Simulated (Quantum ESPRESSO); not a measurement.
# Angle-resolved view of the (001) face of LiPb (slab Li2Pb3), part 3 of 6

Wanted: the bands by layer, the work function or ionisation potential, and valence spectra of the (001) face of LiPb (slab Li2Pb3).

Quantum ESPRESSO 7.5; DFT, PBEsol, plane waves, ultrasoft GBRV pseudopotentials, scalar-relativistic (the session's first sound run).

So far, work function, upper face (eV): step 4 (planar potential and vacuum level) 4.02.

**5. Projected DOS and spectra**

projwfc.x splits the states by atom and shell, which the spectra need, since each shell has its own cross section.

The input, projwfc.in:

```
&projwfc
  prefix = 'pes'
  outdir = './tmp'
  filpdos = 'pes'
  ngauss = 0
  degauss = 0.01102
  DeltaE = 0.05
  Emin = -28.23
  Emax = 13.77
/
```

Started as:

```console
$ OMP_NUM_THREADS=1 mpirun -n 4 projwfc.x -in projwfc.in > projwfc.out
```

What it wrote:

```text
[banner, memory and clock lines left out]
Program PROJWFC v.7.5 starts

          URL

     ./tmp/pes.save/

     IMPORTANT: XC functional enforced from input :
     Exchange-correlation= PBESOL
                           (   1   4  10   8   0   0   0)
     Any further DFT definition will be discarded
     Please, verify this is what you really want

     Check: negative core charge=   -0.000007

     negative rho (up, down):  5.124E-02 0.000E+00

     Gaussian broadening (read from input): ngauss,degauss=   0    0.011020

     Calling projwave ....
     one sub-group per band group will be used

     linear algebra parallelized on   4 procs

  Problem Sizes
  natomwfc =           37
  nx       =           19
  nbnd     =           33
  nkstot   =           21
  npwx     =         1959
  nkb      =           72

     Atomic states used for projection
     (read from pseudopotential files):

     state #   1: atom   1 (Pb ), wfc  1 (l=2 m= 1)
     state #   2: atom   1 (Pb ), wfc  1 (l=2 m= 2)
     state #   3: atom   1 (Pb ), wfc  1 (l=2 m= 3)
     state #   4: atom   1 (Pb ), wfc  1 (l=2 m= 4)
     state #   5: atom   1 (Pb ), wfc  1 (l=2 m= 5)
     state #   6: atom   1 (Pb ), wfc  2 (l=0 m= 1)
     state #   7: atom   1 (Pb ), wfc  3 (l=1 m= 1)
     state #   8: atom   1 (Pb ), wfc  3 (l=1 m= 2)
     state #   9: atom   1 (Pb ), wfc  3 (l=1 m= 3)
     state #  10: atom   2 (Li ), wfc  1 (l=0 m= 1)
     state #  11: atom   2 (Li ), wfc  2 (l=0 m= 1)
     state #  12: atom   2 (Li ), wfc  3 (l=1 m= 1)
     state #  13: atom   2 (Li ), wfc  3 (l=1 m= 2)
     state #  14: atom   2 (Li ), wfc  3 (l=1 m= 3)
     state #  15: atom   3 (Pb ), wfc  1 (l=2 m= 1)
     state #  16: atom   3 (Pb ), wfc  1 (l=2 m= 2)
     state #  17: atom   3 (Pb ), wfc  1 (l=2 m= 3)
     state #  18: atom   3 (Pb ), wfc  1 (l=2 m= 4)
     state #  19: atom   3 (Pb ), wfc  1 (l=2 m= 5)
     state #  20: atom   3 (Pb ), wfc  2 (l=0 m= 1)
     state #  21: atom   3 (Pb ), wfc  3 (l=1 m= 1)
[...]
state #  24: atom   4 (Li ), wfc  1 (l=0 m= 1)
     state #  25: atom   4 (Li ), wfc  2 (l=0 m= 1)
     state #  26: atom   4 (Li ), wfc  3 (l=1 m= 1)
     state #  27: atom   4 (Li ), wfc  3 (l=1 m= 2)
     state #  28: atom   4 (Li ), wfc  3 (l=1 m= 3)
[...]
state #  30: atom   5 (Pb ), wfc  1 (l=2 m= 2)
     state #  31: atom   5 (Pb ), wfc  1 (l=2 m= 3)
     state #  32: atom   5 (Pb ), wfc  1 (l=2 m= 4)
     state #  33: atom   5 (Pb ), wfc  1 (l=2 m= 5)
     state #  34: atom   5 (Pb ), wfc  2 (l=0 m= 1)
     state #  35: atom   5 (Pb ), wfc  3 (l=1 m= 1)
     state #  36: atom   5 (Pb ), wfc  3 (l=1 m= 2)
     state #  37: atom   5 (Pb ), wfc  3 (l=1 m= 3)

 k =   0.0000000000  0.0000000000  0.0000000000
==== e(   1) =   -43.97292 eV ====
     psi = 0.494*[#  10]+0.494*[#  24]+0.002*[#  11]+0.002*[#  25]+0.002*[#   7]
          +0.002*[#  35]+0.001*[#  12]+0.001*[#  26]
    |psi|^2 = 1.000
==== e(   2) =   -43.97064 eV ====
     psi = 0.487*[#  10]+0.487*[#  24]+0.014*[#  21]+0.003*[#  12]+0.003*[#  26]
          +0.002*[#   7]+0.002*[#  35]
    |psi|^2 = 1.000
==== e(   3) =   -15.07108 eV ====
     psi = 0.349*[#  15]+0.325*[#   1]+0.325*[#  29]
    |psi|^2 = 1.000
==== e(   4) =   -15.02547 eV ====
     psi = 0.419*[#   4]+0.419*[#  32]+0.161*[#  18]
    |psi|^2 = 1.000
==== e(   5) =   -15.02166 eV ====
     psi = 0.500*[#   4]+0.500*[#  32]
    |psi|^2 = 1.000
==== e(   6) =   -15.00181 eV ====
     psi = 0.838*[#  18]+0.081*[#   4]+0.081*[#  32]
    |psi|^2 = 1.000
==== e(   7) =   -14.97765 eV ====
     psi = 0.498*[#   1]+0.498*[#  29]+0.002*[#  21]
    |psi|^2 = 1.000
==== e(   8) =   -14.88621 eV ====
     psi = 0.198*[#   2]+0.198*[#   3]+0.198*[#  30]+0.198*[#  31]+0.103*[#  16]
          +0.103*[#  17]
    |psi|^2 = 1.000
==== e(   9) =   -14.88621 eV ====
     psi = 0.198*[#   2]+0.198*[#   3]+0.198*[#  30]+0.198*[#  31]+0.103*[#  16]
          +0.103*[#  17]
    |psi|^2 = 1.000
==== e(  10) =   -14.86241 eV ====
     psi = 0.250*[#   2]+0.250*[#   3]+0.250*[#  30]+0.250*[#  31]
    |psi|^2 = 1.000
==== e(  11) =   -14.86241 eV ====
     psi = 0.250*[#   2]+0.250*[#   3]+0.250*[#  30]+0.250*[#  31]
    |psi|^2 = 1.000
==== e(  12) =   -14.80658 eV ====
     psi = 0.641*[#  15]+0.172*[#   1]+0.172*[#  29]+0.006*[#  12]+0.006*[#  26]

    |psi|^2 = 1.000
==== e(  13) =   -14.78054 eV ====
     psi = 0.367*[#   5]+0.367*[#  33]+0.266*[#  19]
    |psi|^2 = 1.000
==== e(  14) =   -14.77783 eV ====
     psi = 0.500*[#   5]+0.500*[#  33]
    |psi|^2 = 1.000
==== e(  15) =   -14.77035 eV ====
     psi = 0.734*[#  19]+0.133*[#   5]+0.133*[#  33]
    |psi|^2 = 1.000
==== e(  16) =   -14.77012 eV ====
     psi = 0.395*[#  16]+0.395*[#  17]+0.052*[#   2]+0.052*[#   3]+0.052*[#  30]
          +0.052*[#  31]
    |psi|^2 = 1.000
[...]
psi = 0.395*[#  16]+0.395*[#  17]+0.052*[#   2]+0.052*[#   3]+0.052*[#  30]
          +0.052*[#  31]
[...]
psi = 0.309*[#  20]+0.210*[#  11]+0.210*[#  25]+0.112*[#   6]+0.112*[#  34]
          +0.012*[#  12]+0.012*[#  26]+0.008*[#   7]+0.008*[#  35]+0.003*[#  10]
          +0.003*[#  24]
[...]
psi = 0.292*[#   6]+0.292*[#  34]+0.111*[#  12]+0.111*[#  26]+0.068*[#  11]
          +0.068*[#  25]+0.052*[#  21]+0.002*[#  10]+0.002*[#  24]
[...]
psi = 0.209*[#   6]+0.209*[#  34]+0.197*[#  12]+0.197*[#  26]+0.163*[#  20]
          +0.006*[#   7]+0.006*[#  35]+0.005*[#  15]+0.002*[#   1]+0.002*[#  29]
          +0.001*[#  11]+0.001*[#  25]
[...]
psi = 0.371*[#  21]+0.227*[#   7]+0.227*[#  35]+0.040*[#  11]+0.040*[#  25]
          +0.030*[#   6]+0.030*[#  34]+0.009*[#  12]+0.009*[#  26]+0.005*[#  10]
          +0.005*[#  24]
[...]
psi = 0.452*[#   7]+0.452*[#  35]+0.037*[#  20]+0.011*[#  12]+0.011*[#  26]
          +0.006*[#   6]+0.006*[#  34]+0.004*[#  11]+0.004*[#  25]+0.003*[#  15]
          +0.002*[#  10]+0.002*[#  24]
[...]
psi = 0.337*[#  21]+0.259*[#   7]+0.259*[#  35]+0.022*[#  12]+0.022*[#  26]
          +0.019*[#  11]+0.019*[#  25]+0.008*[#   6]+0.008*[#  34]
[...]
psi = 0.237*[#  22]+0.237*[#  23]+0.079*[#  13]+0.079*[#  14]+0.079*[#  27]
          +0.079*[#  28]+0.051*[#   8]+0.051*[#   9]+0.051*[#  36]+0.051*[#  37]

[...]
psi = 0.237*[#  22]+0.237*[#  23]+0.079*[#  13]+0.079*[#  14]+0.079*[#  27]
          +0.079*[#  28]+0.051*[#   8]+0.051*[#   9]+0.051*[#  36]+0.051*[#  37]

[...]
psi = 0.016*[#  11]+0.016*[#  25]+0.012*[#   6]+0.012*[#  34]+0.006*[#  12]
[...]
+0.001*[#   9]+0.001*[#  36]+0.001*[#  37]
[...]
psi = 0.499*[#   5]+0.499*[#  33]
[...]
psi = 0.411*[#  19]+0.295*[#   5]+0.295*[#  33]
[...]
psi = 0.303*[#   4]+0.303*[#  32]+0.194*[#   1]+0.194*[#  29]
[...]
+0.004*[#  37]+0.003*[#  22]+0.003*[#  23]
[...]
k =   0.0000000000 -0.5000000000  0.0000000000
[...]
psi = 0.610*[#  19]+0.193*[#   5]+0.193*[#  33]
[...]
psi = 0.250*[#   2]+0.250*[#   3]+0.250*[#  30]+0.250*[#  31]
[...]
psi = 0.499*[#   5]+0.499*[#  33]
[...]
psi = 0.387*[#  19]+0.306*[#   5]+0.306*[#  33]
[...]
psi = 0.309*[#   4]+0.309*[#  32]+0.189*[#   1]+0.189*[#  29]
[...]
psi = 0.243*[#   8]+0.243*[#   9]+0.243*[#  36]+0.243*[#  37]
[...]
k =   0.1000000000  0.1000000000  0.0000000000
[...]
psi = 0.349*[#  15]+0.325*[#   1]+0.325*[#  29]
[...]
psi = 0.498*[#   4]+0.498*[#  32]
[...]
psi = 0.249*[#   2]+0.249*[#   3]+0.249*[#  30]+0.249*[#  31]
[...]
psi = 0.249*[#   2]+0.249*[#   3]+0.249*[#  30]+0.249*[#  31]
[...]
psi = 0.499*[#   5]+0.499*[#  33]
[...]
k =   0.1000000000  0.2000000000  0.0000000000
[...]
psi = 0.263*[#   4]+0.263*[#  32]+0.233*[#   1]+0.233*[#  29]
[...]
psi = 0.499*[#   5]+0.499*[#  33]
[...]
psi = 0.548*[#  19]+0.223*[#   5]+0.223*[#  33]+0.003*[#  15]
[...]
k =   0.1000000000  0.3000000000  0.0000000000
[...]
psi = 0.498*[#   5]+0.498*[#  33]
[...]
psi = 0.442*[#  19]+0.278*[#   5]+0.278*[#  33]
[...]
k =   0.1000000000  0.4000000000  0.0000000000
[...]
psi = 0.249*[#   2]+0.249*[#   3]+0.249*[#  30]+0.249*[#  31]
[...]
psi = 0.499*[#   5]+0.499*[#  33]
[...]
psi = 0.374*[#  19]+0.312*[#   5]+0.312*[#  33]
[...]
psi = 0.326*[#   4]+0.326*[#  32]+0.169*[#   1]+0.169*[#  29]
[...]
k =   0.1000000000 -0.5000000000  0.0000000000
[...]
psi = 0.645*[#  19]+0.175*[#   5]+0.175*[#  33]
[...]
psi = 0.499*[#   5]+0.499*[#  33]
[...]
psi = 0.351*[#  19]+0.324*[#   5]+0.324*[#  33]
[...]
k =   0.2000000000  0.2000000000  0.0000000000
[...]
psi = 0.349*[#  15]+0.324*[#   1]+0.324*[#  29]
[...]
psi = 0.498*[#   1]+0.498*[#  29]+0.002*[#  21]
[...]
psi = 0.249*[#   2]+0.249*[#   3]+0.249*[#  30]+0.249*[#  31]
[...]
psi = 0.550*[#  19]+0.223*[#   5]+0.223*[#  33]
[...]
psi = 0.498*[#   5]+0.498*[#  33]
[...]
psi = 0.444*[#  19]+0.275*[#   5]+0.275*[#  33]+0.002*[#  15]
[...]
k =   0.2000000000  0.3000000000  0.0000000000
[...]
psi = 0.491*[#   5]+0.491*[#  33]+0.007*[#   4]+0.007*[#  32]
[...]
+0.002*[#  24]+0.001*[#  16]+0.001*[#  17]+0.001*[#  21]
[...]
k =   0.2000000000  0.4000000000  0.0000000000
[...]
psi = 0.493*[#  10]+0.493*[#  24]+0.003*[#  11]+0.003*[#  25]
[...]
psi = 0.249*[#   2]+0.249*[#   3]+0.249*[#  30]+0.249*[#  31]
[...]
+0.027*[#  30]+0.027*[#  31]+0.001*[#  11]+0.001*[#  25]
[...]
psi = 0.497*[#   5]+0.497*[#  33]
[...]
+0.001*[#  15]+0.001*[#  10]+0.001*[#  24]
[...]
+0.011*[#  23]+0.007*[#   7]+0.007*[#  35]
[...]
+0.005*[#  10]+0.005*[#  24]+0.002*[#   6]+0.002*[#  34]
[...]
+0.011*[#  11]+0.011*[#  25]
[...]
+0.004*[#  34]+0.002*[#  15]+0.001*[#  11]+0.001*[#  25]
[...]
+0.001*[#  11]+0.001*[#  25]
[...]
+0.002*[#  17]+0.001*[#  10]+0.001*[#  24]
[...]
+0.002*[#  10]+0.002*[#  24]+0.001*[#   7]+0.001*[#  35]
[...]
+0.001*[#  28]+0.001*[#   7]+0.001*[#  35]
[...]
k =   0.2000000000 -0.5000000000  0.0000000000
[...]
+0.001*[#   9]+0.001*[#  36]+0.001*[#  37]
[...]
+0.001*[#  27]+0.001*[#  28]
[...]
psi = 0.249*[#   2]+0.249*[#   3]+0.249*[#  30]+0.249*[#  31]
[...]
psi = 0.498*[#   5]+0.498*[#  33]
[...]
+0.007*[#  17]
[...]
+0.038*[#  32]
[...]
+0.002*[#  37]+0.002*[#  15]
[...]
+0.010*[#  37]+0.001*[#   4]+0.001*[#  32]
[...]
+0.008*[#  35]
[...]
+0.006*[#  24]
[...]
+0.015*[#  27]+0.015*[#  28]+0.002*[#  10]+0.002*[#  24]
[...]
+0.040*[#  13]+0.040*[#  14]+0.040*[#  27]+0.040*[#  28]
[...]
+0.024*[#  21]+0.014*[#   7]+0.014*[#  35]
[...]
+0.142*[#  23]+0.020*[#  20]+0.018*[#   6]+0.018*[#  34]
[...]
+0.001*[#  24]
[...]
+0.007*[#  13]+0.007*[#  14]+0.007*[#  27]+0.007*[#  28]+0.005*[#   8]
          +0.005*[#   9]+0.005*[#  36]+0.005*[#  37]
[...]
+0.084*[#  26]+0.021*[#  11]+0.021*[#  25]+0.021*[#   8]+0.021*[#   9]
          +0.021*[#  36]+0.021*[#  37]+0.003*[#  19]+0.001*[#  22]+0.001*[#  23]

[...]
+0.011*[#   9]+0.011*[#  36]+0.011*[#  37]+0.009*[#  13]+0.009*[#  14]
          +0.009*[#  27]+0.009*[#  28]+0.003*[#  10]+0.003*[#  24]+0.001*[#  12]
          +0.001*[#  26]+0.001*[#  19]
[...]
+0.047*[#  14]+0.047*[#  27]+0.047*[#  28]+0.014*[#   8]+0.014*[#   9]
          +0.014*[#  36]+0.014*[#  37]
[...]
k =   0.3000000000  0.3000000000  0.0000000000
[...]
+0.002*[#  14]+0.002*[#  27]+0.002*[#  28]+0.001*[#  11]+0.001*[#  25]

[...]
psi = 0.349*[#  15]+0.323*[#   1]+0.323*[#  29]
[...]
+0.122*[#  17]
    |psi|^2 = 1.000
==== e(   5) =   -14.94197 eV ====
     psi = 0.185*[#   2]+0.185*[#   3]+0.185*[#  30]+0.185*[#  31]+0.125*[#  16]
          +0.125*[#  17]+0.001*[#  13]+0.001*[#  14]+0.001*[#  27]+0.001*[#  28]
          +0.001*[#   4]+0.001*[#  32]
    |psi|^2 = 1.000
==== e(   6) =   -14.91168 eV ====
     psi = 0.248*[#   2]+0.248*[#   3]+0.248*[#  30]+0.248*[#  31]+0.002*[#   5]
          +0.002*[#  33]+0.001*[#  19]
    |psi|^2 = 1.000
==== e(   7) =   -14.91062 eV ====
     psi = 0.248*[#   2]+0.248*[#   3]+0.248*[#  30]+0.248*[#  31]+0.002*[#  18]

    |psi|^2 = 1.000
==== e(   8) =   -14.89282 eV ====
     psi = 0.465*[#   1]+0.465*[#  29]+0.033*[#   5]+0.033*[#  33]+0.002*[#  21]

    |psi|^2 = 1.000
==== e(   9) =   -14.88938 eV ====
     psi = 0.741*[#  19]+0.124*[#   5]+0.124*[#  33]+0.002*[#  11]+0.002*[#  25]

    |psi|^2 = 1.000
==== e(  10) =   -14.87856 eV ====
     psi = 0.465*[#   5]+0.465*[#  33]+0.033*[#   1]+0.033*[#  29]+0.001*[#  12]
          +0.001*[#  26]
    |psi|^2 = 1.000
==== e(  11) =   -14.87608 eV ====
     psi = 0.372*[#   5]+0.372*[#  33]+0.250*[#  19]+0.002*[#  12]+0.002*[#  26]

    |psi|^2 = 1.000
==== e(  12) =   -14.81612 eV ====
     psi = 0.375*[#  16]+0.375*[#  17]+0.061*[#   2]+0.061*[#   3]+0.061*[#  30]
          +0.061*[#  31]
```

Wall time 1.6 s (4 MPI ranks of Intel Xeon Platinum 8488C (Sapphire Rapids), shared host).

Numbers from this step:

```yaml
zero_of_energy: Fermi level
share_of_occupied_states_in_no_projected_shell: 0.0014 of the occupied states in the window
dos_at_the_fermi_level: 2.275 states/eV/cell
```

The DOS has structure finer than the step of the table below, so its rows give means over 1 eV, whole bins alone (the curve runs from -18.8 to 3.73 eV). Peaks (eV: height): total -16.7: 83.4; Pb 6p -1.9: 2.69, -0.9: 2.42, 1.5: 2.56, 2.4: 2.2; Pb 6s -8.8: 1.51, -8.3: 1.65, -8.0: 1.75, -7.5: 1.62; Li 2p -8.8: 0.795, -8.3: 0.603, -1.9: 0.585, 3.6: 0.906; Li 2s -10.3: 0.201, -2.0: 0.176, 2.7: 0.189, 3.5: 0.582.

The DOS by E, zero at the Fermi level; means over each step; values in states/eV/cell:

```csv
E (eV),total,Pb 6p,Pb 6s,Li 2p,Li 2s,Pb 5d
-18,0,0,0,0,0,0
-17,24.4,0.0189,0.00553,0.0419,0.0135,24.3
-16,5.59,0.00482,0.00110,0.00790,0.00134,5.58
-15,0,0,0,0,0,0
-14,0,0,0,0,0,0
-13,0,0,0,0,0,0
-12,0,0,0,0,0,0
-11,0.00904,2.3e-4,0.00474,5.3e-4,0.00354,0
-10,0.674,0.0377,0.344,0.144,0.147,9.0e-4
-9,1.81,0.115,1.04,0.554,0.0947,0.00746
-8,2.02,0.148,1.43,0.411,0.0161,0.00716
-7,1.22,0.0966,1.05,0.0693,8.0e-4,0.00260
-6,0.263,0.0164,0.244,0.00162,5.0e-6,9.8e-5
-5,6.3e-4,1.0e-5,6.2e-4,0,0,0
-4,0.130,0.0969,6.8e-5,0.0103,0.0226,2.0e-4
-3,1.24,0.902,0.0363,0.172,0.117,0.00305
-2,2.79,2.02,0.160,0.465,0.120,0.00722
-1,2.52,1.85,0.200,0.384,0.0584,0.00775
0,2.29,1.77,0.199,0.236,0.0586,0.00642
1,2.28,1.74,0.233,0.227,0.0395,0.00597
2,2.06,1.59,0.127,0.231,0.0450,0.00462
3,2.41,1.54,0.125,0.375,0.198,0.00591
```

Simulated valence spectra by photon energy, shown to 13 eV, since a deeper line would dwarf them at some energies; the 100 % can be that line's tail at the edge; this run's widths, added to any smearing of the DOS itself: Gaussian 0.35 eV, Lorentzian 0.1 eV plus 0.03 an eV of depth. Intensity against binding energy, zero at the Fermi level; values in % of the maximum within 13 eV:

```csv
binding energy (eV),21.2 eV,40.8 eV,1486.7 eV,9251.7 eV
-1.0,1.47,5.58,4.61,2.30
-0.5,3.62,7.82,6.56,4.08
0.0,47.6,48.8,42.2,38.6
0.5,89.5,88.2,76.8,72.3
1.0,83.0,82.6,73.6,69.2
1.5,84.9,83.5,72.5,67.7
2.0,97.1,94.7,81.0,75.7
2.5,66.1,66.7,54.8,49.7
3.0,41.5,44.2,36.1,31.2
3.5,18.7,24.3,19.6,15.0
4.0,5.42,13.0,11.0,6.51
4.5,1.77,10.4,9.46,4.74
5.0,1.35,10.7,10.5,5.49
5.5,1.83,11.6,14.7,9.73
6.0,4.31,13.2,28.0,24.2
6.5,8.03,15.8,45.2,42.8
7.0,13.9,19.6,72.8,72.8
7.5,18.3,23.7,92.3,93.4
8.0,20.5,27.8,99.6,99.8
8.5,19.6,31.1,93.7,91.3
9.0,17.0,33.5,80.2,74.4
9.5,12.5,34.4,60.1,50.5
10.0,8.20,36.3,46.0,32.4
10.5,3.86,38.2,37.5,19.7
11.0,1.20,42.5,35.8,13.6
11.5,-,50.5,40.8,13.9
12.0,-,61.8,49.1,15.9
12.5,-,77.5,61.0,19.2
```

Maxima picked by a test of local sharpness, so broad peaks and shoulders can be missing; peaks within 0.45 eV of a curve's cut are left out. Valence peaks, by row:

```csv
photon energy (eV),binding energy (eV),height (% of the maximum within 13 eV),main shell,its share (%)
21.2,8.098,20.67,Pb 6s,61.42
21.2,1.898,100,Pb 6p,94.05
21.2,0.7481,94.75,Pb 6p,95.15
40.8,16.65,11330,Pb 5d,99.99
40.8,1.898,97.15,Pb 6p,85.02
40.8,0.7481,93.25,Pb 6p,87.63
1487,16.65,8781,Pb 5d,99.99
1487,8.048,100,Pb 6s,79.29
1487,1.848,84.12,Pb 6p,77.19
1487,0.7981,82.69,Pb 6p,74.46
9252,16.65,2652,Pb 5d,99.96
9252,8.048,100,Pb 6s,90.84
9252,1.848,78.92,Pb 6p,80.4
9252,0.7981,78.18,Pb 6p,76.82
```

Sums over each group's atoms; left-over states aren't shared out by site. Site centres, by row:

```csv
group,element,shell,occupied states,centre of occupied part (eV),centre up to the window's top (eV)
layer 1,Pb,5d,9.987,-16.64,-16.63
layer 1,Pb,6s,1.629,-7.285,-6.446
layer 1,Pb,6p,2.062,-1.856,0.05422
layer 2,Li,2s,0.3145,-5.561,-2.002
layer 2,Li,2p,1.208,-5.346,-2.873
layer 3,Pb,5d,9.973,-16.58,-16.56
layer 3,Pb,6s,1.359,-7.511,-6.021
layer 3,Pb,6p,2.19,-2.331,-0.5106
other layers,Li,2s,0.3145,-5.561,-2.002
other layers,Li,2p,1.208,-5.346,-2.873
other layers,Pb,5d,9.987,-16.64,-16.63
other layers,Pb,6s,1.629,-7.285,-6.446
other layers,Pb,6p,2.062,-1.856,0.05422
```

The spectra weight each projected shell by its atomic cross section (Dirac–Hartree–Slater) and angular factor, for linear light with the analyser at 0° from the polarisation. Broadening, on top of any smearing of the DOS itself: a Gaussian of 0.35 eV and a Lorentzian of 0.1 eV plus 0.03 times the binding energy (full widths), Fermi edge at 300 K. Each atom is damped by exp[−depth/(λ cos θ)], θ = 30° from the normal, λ from the universal curve. Curves are cut 10 eV under the photon energy, above any shell that the free atom's threshold puts out of reach, or at the lower edge of the window: 11.2 eV at 21.2 eV, 18.8 eV at 40.8 eV, 18.8 eV at 1486.7 eV and 18.8 eV at 9251.7 eV. Dipole terms alone, which is rough above 3 keV; no background, satellites or final-state effects.

How the area divides among the shells (%):

```csv
shell,21.2 eV,40.8 eV,1486.7 eV,9251.7 eV
Pb 5d,0.0,98.1,95.8,86.6
Pb 6s,12.7,0.0,2.4,8.4
Pb 6p,81.5,1.8,1.7,5.1
Li 2s,3.8,0.1,0.0,0.0
Li 2p,2.0,0.0,0.0,0.0
```

Cross sections used, in Mb an electron:

```csv
shell,21.2 eV,40.8 eV,1486.7 eV,9251.7 eV
Pb 5d,-,4.5,0.0037,4.3e-5
Pb 6s,0.31,0.029,4.9e-4,2.0e-5
Pb 6p,0.99,0.16,2.8e-4,9.6e-6
Li 2s,0.47,0.14,1.1e-5,2.9e-8
Li 2p,0.075,0.011,3.3e-8,1.3e-11
```

At the Fermi level the DOS is 2.27 states/eV a cell, and on the broadened curves Pb 6p holds 80 % of the total there.

[end of part 3 of 6]

[Logs are printed without paths, hosts, clocks, repeated set-up lines and the standing remarks that a program may print on its own settings, such as how far it seeks lower states.]

[Hosts, paths, dates, database ids (printed as entryN), source tags and the programs' standing remarks are cut or masked in the printed files.]

[Maps of the electrostatic potential energy from the unnamed code leave out the sawtooth potential of an applied field or a dipole correction, so their vacuum need not be flat; work functions include it.]
